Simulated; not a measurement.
# V_O-Zn_Al (0) in a 80-atom cell of Al2O3 (R-3c), part 2 of 2

Aim: the structure, spin and electronic states of V_O-Zn_Al in Al2O3 (R-3c) with charge 0. The model is a cell of 80 host atoms with 1 site emptied and Zn put on another atom's site.

Plane-wave PAW DFT, PBEsol; relaxation and single points of a defect supercell.

So far: Set-up; Relaxing the atoms, PBEsol.

## 3. Single point

Level of this step: plane-wave PAW DFT, PBEsol; single point of a neutral defect supercell on the structure relaxed with PBEsol; PAW set soft_1.

Defect states can disperse in a cell of this size, so the energy is taken again at a 2×2×2 shifted mesh, on the relaxed structure. This run also reports how far each state near the gap is spread, and the spin density at the nuclei.

The sampling is now a 2×2×2 shifted mesh.

The input, q0_M1.point/input.yaml:

```yaml
crystal:
  checkpoint: "../q0_M1.relax.run"
  host: checkpoint
basis:
  ecutwfc: 420
  xc_grid: 2
hamiltonian:
  xc: pbesol
  pseudopotentials: { kind: paw, paw: { folder: soft_1 }, xc_functional: pbe }
kpoints:
  mp_grid: { grid: [2, 2, 2], shift: [0.5, 0.5, 0.5] }
magnetization:
  spin_polarized: true
  initial_magnetization: 1
  spin_locking: { lock_magnetization: hard }
scf:
  occupations: { method: fermi_dirac, width: 0.01 }
  max_iter: 60
output:
  forces: true
  eigenvalues: true
  charged_corrections:
    epsilon: [3.29, 3.29, 3.26]
    static_epsilon: [9.66, 9.66, 11.75]
    defect_position: [0.525512, 0.35197, 0.449054]
  eigenstates: { localisation: true }
  populations: true
  efg: {}
  band_densities: [{ bands: [v1, v1] }, { bands: [c1, c1] }]
  write_density: true
  write_potential: true
  volumetric_format: npy
  elf: true
checkpoint:
  read: "../q0_M1.relax.run"
  write: "../q0_M1.point.run"
  compress: false
  write_wavefunctions: false
  write_every: 100000
```

The run is started by

```
> dft run input.yaml --threads 4 --pin off --max-ram 7536MiB --backend cpu --events-out ev --progress --plain --runs-dir out
```

Numbers of over 12 decimals in the logs are rounded to 6 here.

What it wrote:

```text
[...]
crystal.checkpoint: the structure is that of <dir>, a `relax` run, at its step 7: its result, under pbesol at a charge of 0 e; 79 atoms read, 0 with a starting moment; crystal.structure_sha256 for this input is
[...]
Crystal: 79 atoms, lattice volume = 684.717 Å³
Basis set: ecut = 420 eV, 13355 PW (Γ), exchange–correlation on 144×144×144 points (8 copies of the dense FFT grid, shifted against one another)
Bands: 273, of which v1, the nominal top of the filled ones, is band 194 counted from 1 (193 counted from 0)
Symmetry: 1 space group operations
[...]
k-points: 4 of 8 (time reversal used)
[...]
Starting moments: Σ|m| = 1 μB on 79 of 79 sites; this step starts from the density that it was given
[...]
SCF iter   8: F=-46019.515096 eV  HF=-46019.515096 eV  |F-HF|=4.37e-10  |Δ(HF+E_count)|=   4.88e-9  Δρ=2.25e-7 (↑2.09e-7 ↓2.25e-7)  dr2=8.13e-10  dr2_m=7.65e-11  M=1.000 μB ∫|m|=1.033 μB  ethr=1.59e-12  ⟨swp⟩=6.6  Hψ=9410  notcnv=0
SCF 1 converged in 8 iterations: F = -46019.515096 eV  dr2 = 8.13e-10
[...]
SCF converged after 8 iterations
Stability checked in part: among states of this total moment the steps that led to this state did not find it unstable. No probe was made; neither looks for a lower state of another moment (fixed_total_moment; see scf.lower_state_search)
Magnetization: 1.0000 μB (194.0000 up, 193.0000 down)
Absolute magnetization: 1.0418 μB (∫|ρ↑−ρ↓|, with the PAW one-centre terms)
[...]
Per-site moments (μB) at R_I (Å): [(1.2310733156587024e-5, 0.781176), (0.043975, 0.809369), (7.231890092719378e-5, 0.763293), [... 76 left out ...]
Free energy (F): -46019.515096 eV
[...]
Internal energy: -46019.515096 eV  (E = F + TS)
E sigma→0 (E₀):  -46019.515096 eV
Fermi energy:    10.293693 (↑ 11.868655, ↓ 9.344512) eV
[...]
--- Forces (eV/Å), atoms counted from 1 ---
  atom   1  Al    -0.00065383     0.00136501     0.01044453
  atom   2  Zn     0.05052216     0.00125191    -0.00165422
  [... 13 atoms left out ...]
  atom  16  O     -0.00063438    -0.02863705    -0.00565316
  [... 1 atom left out ...]
  atom  18  O     -0.00341741     0.00187939    -0.00072417
  [... 1 atom left out ...]
  atom  20  O     -0.01175078     0.01113944    -0.00897115
  [... 5 atoms left out ...]
  atom  26  O     -0.01111917     0.01827064    -0.00468930
  [... 14 atoms left out ...]
  atom  41  Al    -0.02931871    -0.03487239    -0.00878841
  [... 5 atoms left out ...]
  atom  47  O     -0.00928550    -0.00950394     0.00338132
  [... 4 atoms left out ...]
  atom  52  Al    -0.01568935     0.02134479     0.02310758
  atom  53  Al    -0.01526436     0.02488257    -0.02690750
  [... 2 atoms left out ...]
  atom  56  O     -0.00477597    -0.01131231     0.00730531
  [... 23 atoms left out ...]
  max |Σ_I F_I| component: 6.27e-6 eV/Å
--- PAW observables at the nuclei: V_zz in 10²¹ V/m², potentials from the cell's mean, atoms counted from 1 ---
  [... 2 lines on atoms farther from the defect left out ...]
  atom   2  Zn V_zz =    +7.117528   η = 0.3599   by run symmetry: allowed
            electrostatic potential = -3945.703564 V   contact ρ = 169680.744041 e/Å³   contact ρ_s (e/Å³): all electrons +5.775513, valence +5.776335
  [... 26 lines on atoms farther from the defect left out ...]
  atom  16  O  V_zz =    -4.276484   η = 0.3339   by run symmetry: allowed
[...]
atom  18  O  V_zz =    -4.411882   η = 0.9274   by run symmetry: allowed
[...]
atom  20  O  V_zz =    -3.574832   η = 0.1517   by run symmetry: allowed
[...]
atom  26  O  V_zz =    -2.977060   η = 0.7436   by run symmetry: allowed
[...]
atom  41  Al V_zz =    +2.175829   η = 0.2820   by run symmetry: allowed
[...]
atom  47  O  V_zz =    +2.464029   η = 0.9079   by run symmetry: allowed
[...]
atom  52  Al V_zz =    +1.748168   η = 0.3792   by run symmetry: allowed
[...]
atom  53  Al V_zz =    +1.556667   η = 0.2915   by run symmetry: allowed
[...]
atom  56  O  V_zz =    -3.676653   η = 0.5825   by run symmetry: allowed
[...]
--- Band table (eV; the first three rows and the last of 8) ---
[...]
[... further k-points left out ...]
--- Löwdin populations: 79 sites ---
  site symbol       q [e]    m [muB]
     0     Al      1.7821    -0.0000
     1     Zn     10.5226     0.0954
  [... 13 atoms left out ...]
    15      O      6.7665     0.0303
  [... 1 atom left out ...]
    17      O      6.8318     0.0382
  [... 1 atom left out ...]
    19      O      6.8654     0.0220
  [... 5 atoms left out ...]
    25      O      6.8644     0.0247
  [... 14 atoms left out ...]
    40     Al      1.9139     0.2363
  [... 5 atoms left out ...]
    46      O      6.8379     0.0347
  [... 4 atoms left out ...]
    51     Al      1.8466     0.1132
    52     Al      1.8216     0.1164
  [... 2 atoms left out ...]
    55      O      6.7762     0.0167
  [... 23 atoms left out ...]
  spilling = 0.008086 (of n_electrons = 387.000000)
--- Band densities, each state counted as filled ---
  window                                       electrons  max residual (eV)  cut levels
  bands: [v1, v1]                    1.000000 + 1.000000             4.1e-4           0
  bands: [c1, c1]                    1.000000 + 1.000000             3.0e-4           0
```

It took 2.9 min on 4 threads of Arm Neoverse V1, shared host; peak memory 4 GiB; 11 min of CPU time.

Reading the cycles: dr2 is the Hartree energy of the density residual (eV), the measure of convergence; HF is the Harris–Foulkes estimate of the energy, which meets the free energy F at convergence.

Under PBEsol at a 2×2×2 shifted mesh the largest force component on this structure is 0.05 eV/Å.

States next to the filling edge at the first k-point, on the run's own zero (eigenstates.tsv). The participation number counts the atoms that a state is spread over, of 79; bands count from 0.

```tsv
spin	band	energy (eV)	occupation	participation	largest share on	share
down	187	7.218	1.00	32.4	O20	0.08
down	188	7.293	1.00	25.0	O18	0.13
down	189	7.355	1.00	38.6	O9	0.07
down	190	7.401	1.00	41.6	O18	0.04
down	191	7.675	1.00	4.2	O25	0.47
down	192	7.934	1.00	9.0	Zn2	0.16
down	193	10.749	0.00	9.2	Zn2	0.26
down	194	14.002	0.00	75.3	Zn2	0.02
down	195	14.844	0.00	12.5	Al41	0.19
down	196	15.183	0.00	15.4	Zn2	0.15
down	197	15.284	0.00	36.0	Al41	0.08
up	188	7.274	1.00	26.1	O18	0.12
up	189	7.345	1.00	38.6	O9	0.07
up	190	7.390	1.00	42.4	O25	0.04
up	191	7.658	1.00	4.3	O25	0.47
up	192	7.885	1.00	9.2	Zn2	0.16
up	193	9.726	1.00	9.6	Zn2	0.24
up	194	13.899	0.00	60.4	Al41	0.05
up	195	14.339	0.00	11.7	Al41	0.22
up	196	14.718	0.00	11.0	Zn2	0.19
up	197	15.013	0.00	25.7	Zn2	0.10
up	198	15.624	0.00	56.4	Al53	0.06
```

Under PBEsol at the first k-point of a 2×2×2 shifted mesh, the highest filled state is spin up, spread over 10 of 79 atoms, and the lowest empty one, 1.02 eV above it, is spin down, spread over 9 of 79 atoms.

Löwdin populations of the atoms near the centre, and their excess over far atoms of the same element, which can also hold differences between inequivalent host sites (the log counts sites from 0):

```tsv
atom	distance from the centre (Å)	electrons	excess
Zn2	0.67	10.523	-
O18	2.19	6.832	0.058
O47	2.25	6.838	0.064
O20	2.33	6.865	0.091
Al52	2.33	1.847	0.100
O26	2.34	6.864	0.090
Al41	2.58	1.914	0.168
O16	2.69	6.766	-0.008
```

The largest moments in the atoms' spheres: Zn2 0.04, O18 0.03, O47 0.03, O16 0.02, O64 0.02, O79 0.02 μB.

Contact couplings A = (2/3) μ0 ge μB gN μN ρs / (2S h), for each element's most abundant magnetic isotope:

```tsv
atom	isotope	distance from the centre (Å)	contact spin density (e/Å³)	A (MHz)
Zn2	67Zn	0.67	5.78	239.8
Al41	27Al	2.58	0.831	143.5
Al53	27Al	2.78	0.191	32.9
Al52	27Al	2.33	0.170	29.4
O57	17O	3.43	0.255	-22.9
O18	17O	2.19	0.241	-21.6
O16	17O	2.69	0.227	-20.4
O79	17O	3.24	0.225	-20.2
O64	17O	2.95	0.156	-14.0
O47	17O	2.25	0.154	-13.9
```

Spin density in the ab plane at fractional z = 0.449, through the centre, with atoms of Zn and O and Al within 0.45 Å of it.

Ten even steps from '_' (0.00 e/Å³) to '@' (0.10 e/Å³), each cell a mean:
```
__________________________________________________________
__________________________________________________________
__________________________________________________________
__________________________________________________________
__________________________________________________________
__________________________________________________________
__________________________________________________________
__________________________________________________________
__________________________________________________________
__________________________________________________________
__________________________________________________________
__________________________________________________________
__________________________..::....________________________
________________________..==::----::..____________________
__________________________++++::++**==--..________________
__________________________..::--**%%%%##==::______________
____________________________::==##@@@@@@%%++::____________
______________________________::++##%%@@@@##==..__________
________________________________::==********==::__________
__________________________________::----==--::..__________
____________________________________..........____________
__________________________________________________________
__________________________________________________________
__________________________________________________________
```
Columns run along a (10.3 Å), rows up along b (10.3 Å). Atoms in or near the plane, at fractional coordinates: Zn at (0.46, 0.42), O at (0.13, 0.28), Al at (0.43, 0.93), O at (0.13, 0.78), Al at (0.93, 0.43), Al at (0.93, 0.93), O at (0.63, 0.78).

Valence density in the ab plane at fractional z = 0.449, through the centre, with atoms of Zn and O and Al within 0.45 Å of it. It is the smooth field of the valence electrons, not physical close to the nuclei.

Values in e/Å³, 13 rows by 16 columns, each cell a mean:
```
 0  0  0  1  1  0  0  0  0  0  0  1  1  0  0  0
 1  1  1  0  0  0  0  0  0  1  1  0  0  0  0  0
 0  3  5  1  0  1  1  0  0  3  5  1  0  1  1  0
 0  1  2  1  0  0  1  1  0  1  2  1  0  0  1  1
 0  0  0  0  0  0  0  0  0  0  0  0  0  0  0  0
 0  0  1  1  0  0  0  0  0  0  1  1  0  0  0  0
 0  0  1  1  0  0  2  1  0  0  1  2  1  0  0  0
 0  0  0  0  0  0  5 19  2  0  0  0  0  0  0  0
 1  2  2  0  0  0  0  2  1  0  0  0  0  0  0  0
 0  2  5  1  0  1  1  1  0  0  0  0  0  1  1  1
 0  0  1  1  0  0  1  1  0  0  0  0  0  0  1  1
 0  0  0  0  0  0  0  0  0  0  0  0  0  0  0  0
 0  0  1  1  0  0  0  0  0  0  1  1  0  0  0  0
```
Columns run along a (10.3 Å), rows up along b (10.3 Å). Atoms in or near the plane, at fractional coordinates: Zn at (0.46, 0.42), O at (0.13, 0.28), Al at (0.43, 0.93), O at (0.13, 0.78), Al at (0.93, 0.43), Al at (0.93, 0.93), O at (0.63, 0.78).

ELF in the ab plane at fractional z = 0.449, through the centre, with atoms of Zn and O and Al within 0.45 Å of it. It is the smooth field of the valence electrons, not physical close to the nuclei.

Ten even steps from '_' (0.00) to '@' (0.86), each cell a mean:
```
______::**@@@@%%**--______________..==%%@@%%##++..________
----::....++##**==::________..----....--****++--..________
##%%%%**--..::::........____==%%%%##++::..::::......____..
**@@@@%%%%++::....--++++--..--%%@@@@%%##==....::==**++::..
--##@@**##@@**::::**%%%%##==..++@@%%**%%%%==::++%%%%%%**::
..--%%%%##%%%%==::**@@@@@@##::::**%%####@@##::--%%@@@@%%++
--..==##@@@@%%++::--##@@@@%%++..::**%%@@@@##--..++%%@@%%##
--....::++****--..__::++####**::....==****++::__..--**##**
::....::::......______..::----....::::::....________..::--
__..==####++::__________________..++##**--..______________
__..++%%@@@@##--______..________..**@@@@%%++::..........__
____--##@@@@@@**::............____==%%@@@@%%++::..........
______--##@@@@##==....______....__..==%%@@%%##==..________
----::..::++##**--....________........==**##++--..________
**%%##++::..::::........______..::----::::::::......______
**@@@@@@%%++::....::--::..____..::==##**==::..::==++++::..
--%%@@####@@**::::**%%##==......::++@@@@%%==--++%%%%%%++::
..==%%%%##%%%%==::**@@@@%%++::..--**%%@@@@##==++%%@@@@%%==
::..==%%@@@@%%++..--##@@@@%%++::::--**####++----++%%@@%%##
--....--++****--..__::++####**::....::----::......--**####
::....::::......______..::----....::==--..__________..::--
__..--####++::__________________..++%%##==..______________
____==%%@@@@##--..........______..**@@@@%%++::..........__
____::**@@@@@@##==..........______==%%@@@@%%++::..........
```
Columns run along a (10.3 Å), rows up along b (10.3 Å). Atoms in or near the plane, at fractional coordinates: Zn at (0.46, 0.42), O at (0.13, 0.28), Al at (0.43, 0.93), O at (0.13, 0.78), Al at (0.93, 0.43), Al at (0.93, 0.93), O at (0.63, 0.78).

From the caveats of place-levels on the PBEsol run of this state at a 2×2×2 shifted mesh, each cut to its opening words:

- charge 0 (1 μB): its displacements don't fall off away from the defect: farther atoms stand 0.018 Å off the host's places

## 4. Results

- charge: 0
- total moment: 1.00 μB, locked in the input
- energy gained in the first finished relaxation of this state as set up: 3.12 eV, from the randomly displaced start
- largest displacement from the ideal sites: 0.31 Å
- atoms nearest to the centre: Zn 0.67, O 2.19, O 2.25, O 2.33, Al 2.33, O 2.34 Å
- highest filled state at the first k-point: spin up, spread over 10 of 79 atoms
- lowest empty state at the first k-point: 1.02 eV above it, spin down, spread over 9 of 79 atoms
- largest contact hyperfine coupling: 240 MHz (67Zn, Zn2)

What this shows: At charge 0 the cell relaxes by 3.12 eV from its start (a figure that depends in part on that start) in its first finished relaxation; after the last one (PBEsol) atoms stand up to 0.31 Å from the ideal sites; at the first k-point the highest filled state is spread over 10 of 79 atoms and the lowest empty one lies 1.02 eV above it. place-levels (PBEsol) holds charge 0 at 1 μB, and puts (+1/0) at 2.73 eV and (0/−1) at 2.75 eV above the valence top, with a gap of 6.04 eV. The energy fell by 3.118 eV from the randomly displaced start; against the sites as typed, Zn2 ends farthest off, by 0.31 Å, once the mean shift is taken out. Limits: PBEsol makes the gap too small and tends to spread out bound carriers.

[Logs are printed without paths, hosts, clocks, repeated set-up lines and the standing remarks that a program may print on its own settings, such as how far it seeks lower states.]

[Hosts, paths, dates, database ids (printed as entryN), source tags and the programs' standing remarks are cut or masked in the printed files.]

[A defect's name tells the site on which it was built; relaxed atoms can leave that site.]

[For some hosts the program warned that the k-mesh of the response run may be too coarse for force constants and the static dielectric constant; such warnings are not shown here.]
